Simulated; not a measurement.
# Bands by layer and vacuum level of monolayer Bi2Te3

Aim: the bands that angle-resolved photoemission would see on monolayer Bi2Te3, and the vacuum level.

Method: DFT, PBEsol, plane-wave PAW, default files, scalar-relativistic, in the first sound run; inputs show where later runs differ.

## 1. The starting structure

Symmetry: R-3m, No. 166, trigonal system. Conventional cell: a = 4.386 Å, b = 4.386 Å, c = 30.497 Å, α = 90.00°, β = 90.00°, γ = 120.00°. Nearest to Bi lie 6 Te at 3.07 to 3.25 Å. Nearest to Te lie 3 Bi at 3.07 Å. Nearest to Te lie 6 Bi at 3.25 Å. Farther neighbours and most contacts between anions are not listed.

## 2. The crystal that the slab is cut from

The crystal itself, as given and without relaxation, is the reference for what the surface changes.

input.yaml

```yaml
crystal:
  lattice:
    - [2.193, 1.2661291403, 10.1656666667]
    - [-2.193, 1.2661291403, 10.1656666667]
    - [0.0, -2.5322582807, 10.1656666667]
  atoms:
    - { symbol: Bi, position: [0.6, 0.6, 0.6] }
    - { symbol: Bi, position: [0.4, 0.4, 0.4] }
    - { symbol: Te, position: [0.7905, 0.7905, 0.7905] }
    - { symbol: Te, position: [0.2095, 0.2095, 0.2095] }
    - { symbol: Te, position: [0.0, 0.0, 0.0] }
kpoints:
  mp_grid: { grid: [8, 8, 8] }
scf:
  occupations: { method: fermi_dirac, width: 0.02 }
  n_extra_bands: 12
hamiltonian:
  xc: pbesol
  pseudopotentials: { kind: paw }
output:
  forces: true
  stress: true
  efg: { contact_densities: true }
  dos:
    projected: true
    de: 0.05
    e_range: [-30, 12]
    nscf_kmesh: { grid: [10, 10, 10] }
```

Run with:

```sh
> dft run input.yaml --threads 4 --pin off --max-ram 10240MiB --backend cpu --events-out ev --progress --plain --runs-dir out
```

Numbers of over 12 decimals in the logs are rounded to 6 here.

Output:

```text
basis.fft_grid_basis auto: the FFT boxes are laid along the combinations [[1, 0, -1], [0, 1, -1], [0, 0, 1]] of the cell's own vectors, 4.386, 4.386 and 10.476 Å long. The dense box has 30×30×72 points. Along the cell's own vectors, as sized, it would have 72×72×72, 5.76 times as many. Of the 12 symmetry operations that the crystal satisfies within crystal.symmetry.tolerance (time reversal apart; of a slab, those tha [...]
scf.n_extra_bands = 12 over 39 filled bands (N_el = 78.0): the run solves 51 bands
Te, Bi: output.efg is read without spin–orbit coupling, which moves field gradients at and beside such atoms by some per cent and up to a factor of two; PAW files take it under magnetization.noncollinear and magnetization.spin_orbit
Engine: dft, aarch64-unknown-linux-gnu
Pseudopotentials: kind: paw
Pseudopotential: Bi, paw, valence charge 15, recommended cutoff 420 eV (normal), Bi.paw
Pseudopotential: Te, paw, valence charge 16, recommended cutoff 420 eV (normal), Te.paw
Functional definition: PBEsol
  exchange = pbesol_x
  correlation = pbesol_c
Crystal: 5 atoms, lattice volume = 169.357 Å³
Basis set: ecut = 420 eV, 3345 PW (Γ), FFT grids on a1−a3, a2−a3, a3, exchange–correlation on 60×60×144 points (8 copies of the dense FFT grid, shifted against one another)
Bands: 51, of which v1, the nominal top of the filled ones, is band 39 counted from 1 (38 counted from 0)
Symmetry: 12 space group operations
Space group: R-3m (ITA 166), of the structure as read, at distance tolerance 5.5e-5 Å
k-points: 65 of 512
Non-local potential: Bi, projectors of the file, l = 0: 2, l = 1: 2, l = 2: 2, l = 3: 2
Non-local potential: Te, projectors of the file, l = 0: 2, l = 1: 2, l = 2: 2, l = 3: 2
PAW form: soft (Blöchl's): semilocal exchange-correlation on the pseudo side does not see the compensation charge
PAW frozen core: Bi, regenerated for the run's functional, and the local potential with it (the file was generated under x = pbe(κ = 0.804, μ = 0.219515), c = pbe(β = 0.066725))
PAW frozen core: Te, regenerated for the run's functional, and the local potential with it (the file was generated under x = pbe(κ = 0.804, μ = 0.219515), c = pbe(β = 0.066725))
PAW one-centre angular grid: Bi, 590 points (default); XC on 64 Gauss nodes
PAW one-centre angular grid: Te, 590 points (default); XC on 64 Gauss nodes
Initial density: superposition of atomic densities (neutral atoms: chi_scale 0, normalization atom), corrected by the library's trained network
Initial wavefunctions: pseudopotential atomic-orbital guess
Functional: x = pbesol(κ = 0.804, μ = 0.123457), c = pbesol(β = 0.046)
SCF iter   1: F=—  HF=-45189.660451 eV  |F-HF|=—  |Δ(HF+E_count)|=         —  Δρ=2.00e-3  dr2=1.21e-2  ethr=1.77e-3  ⟨swp⟩=8.7  Hψ=15250  notcnv=0  defer=47
preconditioner: auto → Resta (q_TF=auto, 2.398 Å⁻¹)  ε∞=3.4  [insulator: Δε(μ)=0.224 eV  Ē_g=9.779 eV  σ=0.020 eV  W_gap=0.99  n_scr=42 (ndim 8)  ℏωp=15.1 eV  f_vac=0.015  D(μ)=0.00/eV (n_scr^D=0)  ε∞_Penn≈3.4]
SCF iter   2: F=—  HF=-45189.653694 eV  |F-HF|=—  |Δ(HF+E_count)|=   6.76e-3  Δρ=1.05e-3  dr2=2.23e-3  ethr=1.56e-5  ⟨swp⟩=2.9  Hψ=6147  notcnv=0  defer=310
SCF iter   3: F=—  HF=-45189.653479 eV  |F-HF|=—  |Δ(HF+E_count)|=   2.15e-4  Δρ=4.26e-4  dr2=9.68e-4  ethr=2.86e-6  ⟨swp⟩=2.0  Hψ=5070  notcnv=0  defer=310
SCF iter   4: F=—  HF=-45189.653458 eV  |F-HF|=—  |Δ(HF+E_count)|=   2.11e-5  Δρ=1.85e-4  dr2=1.03e-4  ethr=1.24e-6  ⟨swp⟩=1.6  Hψ=3200  notcnv=0  defer=310
SCF iter   5: F=—  HF=-45189.653467 eV  |F-HF|=—  |Δ(HF+E_count)|=   8.65e-6  Δρ=7.29e-5  dr2=1.15e-5  ethr=1.32e-7  ⟨swp⟩=2.3  Hψ=4437  notcnv=0  defer=310
SCF iter   6: F=—  HF=-45189.653489 eV  |F-HF|=—  |Δ(HF+E_count)|=   2.18e-5  Δρ=1.58e-5  dr2=6.65e-7  ethr=1.47e-8  ⟨swp⟩=2.0  Hψ=3637  notcnv=0  defer=310
SCF iter   7: F=-45189.653489 eV  HF=-45189.653489 eV  |F-HF|=1.12e-8  |Δ(HF+E_count)|=   5.31e-7  Δρ=3.28e-6  dr2=2.79e-8  ethr=1.28e-10  ⟨swp⟩=13.3  Hψ=18238  notcnv=0
SCF 1 converged in 7 iterations: F = -45189.653489 eV  dr2 = 2.79e-8
  greatest PAW one-centre occupation: 0.998 electrons in one spin orbital (limit 2), on the Te atom at site 3 (counted from 0), in its partial waves of l = 2
NSCF: frozen V_eff on 116 k-points
SCF converged after 7 iterations
Free energy (F): -45189.653489 eV
Harris-Foulkes:  -45189.653489 eV  (|F-HF|=1.12e-8)
Internal energy: -45189.653486 eV  (E = F + TS)
E sigma→0 (E₀):  -45189.653488 eV
Entropy (-TS):   -0.000003 eV (-0.001 meV/atom)
Fermi energy:    9.274621 eV
--- Per-component energies (eV) ---
  E_band       = -1000.086760
  E_kinetic    = 1145.413806
  E_local      = -6874.496553  (includes V_loc(G=0)·N_el)
  E_nonlocal   = 202.627425
  E_hartree    = 3421.304106
  E_xc         = -671.409542
  E_vxc        = -601.475830  (∫ρ·V_xc dr)
  E_paw        = -34772.371485  (= ΣΔE_a)
  E_vpaw       = -1714.762596  (= ΣTr[D̂ρ^β])
  E_aug_tail   = -0.001520  (compensation charges beyond the density's cutoff)
  E_ewald      = -7642.023672
  E_core_change = 1.303950  (= ΣΔE_core)
  E_smearing   = -0.000003  (= −TS)
  E_closure    = -0.000000  (closes the sum)
  Σ components = -45189.653489   (vs F -45189.653489, Δ=0.00e0)
--- Forces (eV/Å), atoms counted from 1 ---
  atom   1  Bi     0.00000000     0.00000000    -0.04900902
  atom   2  Bi     0.00000000    -0.00000000     0.04900902
  atom   3  Te     0.00000000     0.00000000    -0.11946012
  atom   4  Te     0.00000000    -0.00000000     0.11946012
  atom   5  Te    -0.00000000     0.00000000     0.00000000
  max |Σ_I F_I| component: 2.78e-17 eV/Å
--- Stress (GPa, compression-positive) ---
       -0.494581       0.000000      -0.000000
        0.000000      -0.494581       0.000000
       -0.000000       0.000000      -0.801411
  P = ⅓ Tr σ = -0.5969 GPa (-5.969 kbar)
--- PAW observables at the nuclei: V_zz in 10²¹ V/m², potentials from the cell's mean, atoms counted from 1 ---
  atom   1  Bi V_zz =    +2.715790   η = 0.0000   by run symmetry: allowed
            electrostatic potential = -17828.902713 V   contact ρ = 17884136.176476 e/Å³
  atom   2  Bi V_zz =    +2.715790   η = 0.0000   by run symmetry: allowed
            electrostatic potential = -17828.902713 V   contact ρ = 17884136.176476 e/Å³
  atom   3  Te V_zz =    +0.749835   η = 0.0000   by run symmetry: allowed
            electrostatic potential = -8648.718193 V   contact ρ = 1466681.439650 e/Å³
  atom   4  Te V_zz =    +0.749835   η = 0.0000   by run symmetry: allowed
            electrostatic potential = -8648.718193 V   contact ρ = 1466681.439650 e/Å³
  atom   5  Te V_zz =    +9.768136   η = 0.0000   by run symmetry: allowed
            electrostatic potential = -8648.902995 V   contact ρ = 1466664.546908 e/Å³
--- Band table (eV; the first three rows and the last of 65) ---
  k-point 0: bands = [... 35 lower, 7.4640, 8.3061, 8.3061, 9.1563, 9.3928, 9.7990, 9.7990, 11.1023, ... 8 higher]
  k-point 1: bands = [... 35 lower, 7.8223, 8.0381, 8.2443, 8.3995, 10.2993, 10.4274, 10.5382, 10.9851, ... 8 higher]
  k-point 2: bands = [... 35 lower, 7.1201, 8.1907, 8.2852, 8.5412, 10.1462, 10.5669, 10.6144, 11.6481, ... 8 higher]
  k-point 64: bands = [... 35 lower, 7.7568, 8.0122, 8.0122, 8.6956, 9.9751, 10.2867, 10.2867, 10.7936, ... 8 higher]
```

Run time: 22 s. Hardware: 4 threads of Arm Neoverse V1, shared host; peak memory 0.83 GiB.

Reading the cycles: dr2 is the Hartree energy of the density residual (eV), the measure of convergence; HF is the Harris–Foulkes estimate of the energy, which meets the free energy F at convergence.

Numbers from this step:

```
free energy                                    : -45189.6535 eV
Fermi energy                                   : 9.275 eV
symmetry operations                            : 12
pressure                                       : -0.5969 GPa
gap on the k-mesh                              : 0.2365 eV
zero of energy                                 : valence-band maximum
share of occupied states in no projected shell : 0.0037 of the occupied states in the window
```

The DOS has structure finer than the step of the table below, so its rows give means over 1 eV, whole bins alone (the curve runs from -24.6 to 5.89 eV). Peaks (eV: height): total -23.1: 200; Te 5p -3.3: 3.26, -2.8: 3.31, -1.6: 3.67, -0.9: 4.85; Bi 6p -3.3: 1.86, 1.0: 3.75, 2.7: 1.89, 3.2: 1.87; Te 5s -10.8: 4.64, -9.8: 1.92; Bi 6s -11.5: 1.81, -9.8: 1.44, -0.7: 0.322.

The DOS by E, zero at the valence-band maximum; means over each step; values in states/eV/cell:

```csv
E (eV),total,Te 5p,Bi 6p,Te 5s,Bi 6s,Bi 5d
-24,0,0,0,0,0,0
-23,20.0,0.0142,7.2e-4,0.00598,2.8e-5,20.0
-22,0,0,0,0,0,0
-21,0,0,0,0,0,0
-20,0,0,0,0,0,0
-19,0,0,0,0,0,0
-18,0,0,0,0,0,0
-17,0,0,0,0,0,0
-16,0,0,0,0,0,0
-15,0,0,0,0,0,0
-14,0,0,0,0,0,0
-13,0.897,0.0530,0.0457,0.380,0.418,0
-12,2.37,0.165,0.131,0.902,1.17,0.00112
-11,2.91,0.0853,0.286,2.00,0.535,0.00299
-10,2.67,0.145,0.130,1.42,0.971,0.00202
-9,0.970,0.0508,0.0412,0.495,0.382,2.6e-4
-8,0.181,0.00656,0.00320,0.0979,0.0734,0
-7,0,0,0,0,0,0
-6,0,0,0,0,0,0
-5,1.23,0.690,0.508,0.0207,0.00303,3.8e-4
-4,3.42,2.07,1.23,0.0631,0.0291,0.00166
-3,4.69,2.88,1.60,0.119,0.0589,0.00240
-2,3.89,2.68,0.985,0.102,0.0804,0.00325
-1,4.52,3.78,0.404,0.0655,0.194,0.00483
0,0.254,0.192,0.0335,0.00871,0.0148,0
1,3.39,1.11,1.94,0.166,0.0229,8.4e-4
2,3.42,1.43,1.71,0.0728,0.0225,8.1e-4
3,3.59,1.33,1.60,0.0431,0.00762,2.6e-4
4,3.02,0.819,0.825,0.0170,0.00308,0
5,2.67,0.211,0.194,0.00481,0.00104,0
```

Maxima picked by a test of local sharpness, so broad peaks and shoulders can be missing; peaks within 0.45 eV of a curve's cut are left out. Valence peaks, by row:

```csv
photon energy (eV),binding energy (eV),height (% of the maximum within 13 eV),main shell,its share (%)
21.2,9.982,10.34,Bi 6s,42.65
21.2,2.832,93.95,Te 5p,64.21
21.2,1.632,84.13,Te 5p,78.86
21.2,0.8817,100,Te 5p,88.01
150,23.13,639.5,Bi 5d,99.9
150,10.78,87.64,Te 5s,76.63
150,2.832,86.2,Te 5p,67.44
150,1.632,82.04,Te 5p,77.92
150,0.8817,100,Te 5p,84.8
1487,23.13,897.2,Bi 5d,99.94
1487,10.78,67.12,Te 5s,66.41
1487,2.832,84.47,Te 5p,69.31
1487,1.632,81.35,Te 5p,79.15
1487,0.8817,100,Te 5p,85.4
5415,23.13,749.9,Bi 5d,99.92
5415,10.78,89.11,Te 5s,65.8
5415,2.832,92.46,Te 5p,58.59
5415,1.632,84,Te 5p,70.93
5415,0.8817,100,Te 5p,79.03
```

Recipe: projected DOS times atomic cross section and asymmetry factor (unpolarised light, 54.7° from the beam), occupied states only, Fermi edge at 77 K, a Lorentzian width of 0.2 eV growing by 0.08 eV per eV of binding energy, and a resolution of 0.15 eV. Curves are cut 10 eV under the photon energy, above any shell that the free atom's threshold puts out of reach, or at the lower edge of the window: 11.2 eV at 21.2 eV, 24.6 eV at 150 eV, 24.6 eV at 1486.7 eV and 24.6 eV at 5414.7 eV. Matrix elements of the solid and inelastic losses aren't modelled, nor non-dipole terms, which matter above 3 keV.

How the area divides among the shells (%):

| shell | 21.2 eV | 150 eV | 1486.7 eV | 5414.7 eV |
| --- | --- | --- | --- | --- |
| Bi 6s | 3.4 | 2.8 | 2.3 | 4.3 |
| Bi 6p | 28.6 | 2.8 | 2.1 | 3.7 |
| Bi 5d | 0.0 | 74.2 | 82.2 | 76.1 |
| Te 5s | 0.5 | 9.6 | 5.0 | 7.3 |
| Te 5p | 67.5 | 10.7 | 8.5 | 8.7 |

Cross sections used, in Mb an electron:

```
shell  21.2 eV  150 eV  1486.7 eV  5414.7 eV
Bi 6s     0.44   0.011     5.5e-4     6.3e-5
Bi 6p      1.4  0.0081     3.6e-4     3.9e-5
Bi 5d        -   0.062     0.0041     2.3e-4
Te 5s    0.034   0.027     8.4e-4     7.4e-5
Te 5p      1.4   0.013     6.2e-4     3.9e-5
```

## 3. Relaxing the atoms

System of this step: Bi2Te3. The cell holds 5 atoms: 3 Te and 2 Bi. Cell: a = 4.386 Å, b = 4.386 Å, c = 22.553 Å, α = 90.0°, β = 90.0°, γ = 120.0°. It derives from Bi2Te3. How the cell was made: sheets cut from a layered crystal; 1 sheet. Regions: L1, 1 atom (1 Te); L2, 1 atom (1 Bi); L3, 1 atom (1 Te); rest, 2 atoms (1 Bi and 1 Te). Vacuum lies along c.

Levels and vacuum steps follow bond lengths, so the atoms are relaxed first. A dispersion term is on.

input.yaml

```yaml
crystal:
  lattice:
    - [4.386, 0.0, 0.0]
    - [-2.193, 3.798387421, 0.0]
    - [0.0, 0.0, 22.5530903334]
  atoms:
    - { symbol: Te, position: [0.333333333, 0.666666667, 0.667451339] }
    - { symbol: Bi, position: [0.0, 0.0, 0.590148769] }
    - { symbol: Te, position: [0.666666667, 0.333333333, 0.5] }
    - { symbol: Bi, position: [0.333333333, 0.666666667, 0.409851231] }
    - { symbol: Te, position: [0.0, 0.0, 0.332548661] }
kpoints:
  mp_grid: { grid: [6, 6, 1] }
scf:
  occupations: { method: fermi_dirac, width: 0.02 }
  n_extra_bands: 8
hamiltonian:
  xc: pbesol
  pseudopotentials: { kind: paw }
  dispersion: d3bj
output:
  forces: true
  write_potential: true
  volumetric_format: []
relax:
  f_tol: 0.03
  max_steps: 45
```

Output:

```text
[...]
Crystal: 5 atoms, lattice volume = 375.728 Å³
Basis set: ecut = 420 eV, 7437 PW (Γ), exchange–correlation on 60×60×320 points (8 copies of the dense FFT grid, shifted against one another)
Bands: 47, of which v1, the nominal top of the filled ones, is band 39 counted from 1 (38 counted from 0)
Symmetry: 12 space group operations
[...]
k-points: 7 of 36
[...]
SCF iter   1: F=—  HF=-45191.105796 eV  |F-HF|=—  |Δ(HF+E_count)|=         —  Δρ=1.59e-3  dr2=3.64e-2  ethr=1.77e-3  ⟨swp⟩=11.6  Hψ=1587  notcnv=0  defer=2
[...]
SCF iter   6: F=-45191.101983 eV  HF=-45191.101983 eV  |F-HF|=3.06e-7  |Δ(HF+E_count)|=   1.02e-5  Δρ=1.07e-5  dr2=6.54e-7  ethr=1.73e-8  ⟨swp⟩=12.4  Hψ=2924  notcnv=0
SCF 1 converged in 6 iterations: F = -45191.101983 eV  dr2 = 6.54e-7
  Residual-converged pass: ⟨swp⟩=1.0  Hψ=357  notcnv=0  max |occ|·‖R‖ = 7.0e-9 eV (tolerance 1.0e-8 eV)  dr2=6.54e-7  dr2_onsite=9.84e-8  max |Δocc| = 3.2e-20
[...]
relax step   1: F+E_penalty+E_count = -45191.10198294 eV  Δ(F+E_penalty+E_count) = +0.000e0 eV  max|allowed force component| = 3.523e-1 eV/Å  Δτ_max = 0.0000 Å  (6 SCF iters, dr2 threshold 2.25e-5 eV, accepted)
[...]
iter 1 solved again at ethr=3.12e-5 eV; its pass at ethr=3.10e-3 eV (dr2=2.43e-2 eV) is discarded
[...]
SCF iter   6: F=-45191.120273 eV  HF=-45191.120272 eV  |F-HF|=5.58e-7  |Δ(HF+E_count)|=   4.08e-6  Δρ=9.14e-6  dr2=5.84e-7  ethr=9.94e-9  ⟨swp⟩=12.3  Hψ=2793  notcnv=0
SCF 2 converged in 6 iterations: F = -45191.120273 eV  dr2 = 5.84e-7
relax step   2: F+E_penalty+E_count = -45191.12027281 eV  Δ(F+E_penalty+E_count) = -1.829e-2 eV  max|allowed force component| = 2.881e-1 eV/Å  Δτ_max = 0.1942 Å  (6 SCF iters, dr2 threshold 7.76e-6 eV, accepted)
SCF iter   1: F=—  HF=-45191.138868 eV  |F-HF|=—  |Δ(HF+E_count)|=         —  Δρ=1.38e-3  dr2=4.46e-3  ethr=5.66e-5  ⟨swp⟩=5.9  Hψ=956  notcnv=0  defer=13
[...]
SCF iter   6: F=-45191.138304 eV  HF=-45191.138304 eV  |F-HF|=1.14e-7  |Δ(HF+E_count)|=   4.91e-7  Δρ=6.31e-6  dr2=2.78e-7  ethr=6.65e-9  ⟨swp⟩=12.0  Hψ=2556  notcnv=0
SCF 3 converged in 6 iterations: F = -45191.138304 eV  dr2 = 2.78e-7
relax step   3: F+E_penalty+E_count = -45191.13830449 eV  Δ(F+E_penalty+E_count) = -1.803e-2 eV  max|allowed force component| = 1.418e-2 eV/Å  Δτ_max = 0.0830 Å  (6 SCF iters, dr2 threshold 5.19e-6 eV, accepted)
[...]
SCF iter   4: F=-45191.138305 eV  HF=-45191.138305 eV  |F-HF|=2.63e-9  |Δ(HF+E_count)|=   2.78e-8  Δρ=5.71e-7  dr2=3.26e-9  ethr=1.28e-10  ⟨swp⟩=8.0  Hψ=2128  notcnv=0
SCF 4 converged in 4 iterations: F = -45191.138305 eV  dr2 = 3.26e-9
relax step   4: F+E_penalty+E_count = -45191.13830460 eV  Δ(F+E_penalty+E_count) = -1.053e-7 eV  max|allowed force component| = 1.408e-2 eV/Å  Δτ_max = 0.0000 Å  (4 SCF iters, accepted)
NSCF: frozen V_eff on 7 k-points
the band table was solved once a step of the walk had ended and its energy, with any forces and stress, was formed, with the checks that follow a solve (1636 applications of the Hamiltonian). They found nothing against the state; the energy, forces and stress were not computed again (output.eigenvalues in the input reference)
WARN: The output density's exchange-correlation potential varies sharply where the density is thin. Do not read a vacuum level from v_tot or v_xc, or from such a field of the output density. On a cell that repeats whose density bears no net charge and no dipole along the vacuum's axis use v_es (v_loc + v_h of the components); under efield.dipole_correction with no amplitude use v_es + v_field, which holds any externa [...]
SCF converged after 4 iterations
Free energy (F): -45191.138305 eV
[...]
Internal energy: -45191.138305 eV  (E = F + TS)
E sigma→0 (E₀):  -45191.138305 eV
Fermi energy:    1.259089 eV
[...]
--- Forces (eV/Å), atoms counted from 1 ---
  atom   1  Te    -0.00000000     0.00000000    -0.01408074
  atom   2  Bi    -0.00000000    -0.00000000    -0.00080800
  atom   3  Te    -0.00000000    -0.00000000     0.00000000
  atom   4  Bi     0.00000000     0.00000000     0.00080800
  atom   5  Te     0.00000000    -0.00000000     0.01408074
  max |Σ_I F_I| component: 9.25e-18 eV/Å
--- Band table (eV; the first three rows and the last of 7) ---
  k-point 0: bands = [... 35 lower, 0.0784, 0.3189, 0.4383, 0.4383, 1.6746, 2.3562, 2.3562, 3.1156, ... 4 higher]
  k-point 1: bands = [... 35 lower, -0.3412, 0.4047, 0.5209, 0.8078, 2.2232, 2.7390, 2.8858, 3.5117, ... 4 higher]
  k-point 2: bands = [... 35 lower, -0.7494, -0.0270, 0.3798, 0.4240, 2.4058, 3.1010, 3.3512, 4.1142, ... 4 higher]
  k-point 6: bands = [... 35 lower, -1.4133, -0.2518, 0.4895, 0.4895, 2.9428, 3.5206, 3.5206, 4.9039, ... 4 higher]
--- Relaxed structure (4 steps of the walk, 4 accepted, 0 SCFs on fresh bases) ---
  F+E_penalty+E_count = -45191.13830460 eV   max|allowed force component| = 1.408e-2 eV/Å
  atoms:
    - { symbol: Te, position: [0.333333, 0.666667, 0.662520] }
    - { symbol: Bi, position: [-4.2558549260926384e-17, -1.7023419709540433e-17, 0.587552] }
    - { symbol: Te, position: [0.666667, 0.333333, 0.5] }
    - { symbol: Bi, position: [0.333333, 0.666667, 0.412448] }
    - { symbol: Te, position: [-4.2558549260926384e-17, -1.7023419709540433e-17, 0.337480] }
```

It took 7.1 s on 4 threads; peak memory 0.81 GiB.

Step by step:

```csv
step,energy less that of the first step (eV),largest force component (eV/Å)
1,0.0000,0.3523
2,-0.0183,0.2881
3,-0.0363,0.0142
4,-0.0363,0.0141
```

The run keeps the 12 symmetry operations that it works with, so distortions that break them were not tested.

The atoms that moved most (Å):

```
atom     dx     dy      dz  length
 Te1  0.000  0.000  -0.111   0.111
 Te5  0.000  0.000   0.111   0.111
 Bi4  0.000  0.000   0.059   0.059
 Bi2  0.000  0.000  -0.059   0.059
```

The relaxed structure:

```xyz
5
Lattice="4.3860 0.0000 0.0000 -2.1930 3.7984 0.0000 0.0000 0.0000 22.5531" Properties=species:S:1:pos:R:3
Te    0.0000    2.5323   14.9419
Bi    0.0000    0.0000   13.2511
Te    2.1930    1.2661   11.2765
Bi    0.0000    2.5323    9.3020
Te    0.0000    0.0000    7.6112
```

This step gave:

```
free energy                                                         : -45191.1383 eV
Fermi energy                                                        : 1.259 eV
gap on the k-mesh                                                   : 0.8668 eV
ionisation potential, upper face                                    : 5.512 eV
upper vacuum level less the lowest empty level (Kohn–Sham affinity) : 4.645 eV
ionisation potential, lower face                                    : 5.512 eV
```

The relaxation ends 7.3 meV an atom lower, with a largest force component of 0.014 eV/Å.

(Part 1 of 3 ends here.)

[Logs are printed without paths, hosts, clocks, repeated set-up lines and the standing remarks that a program may print on its own settings, such as how far it seeks lower states.]

[Hosts, paths, dates, database ids (printed as entryN), source tags and the programs' standing remarks are cut or masked in the printed files.]

[Maps of the electrostatic potential energy from the program leave out the sawtooth potential of an applied field or a dipole correction, so their vacuum need not be flat; work functions include it.]
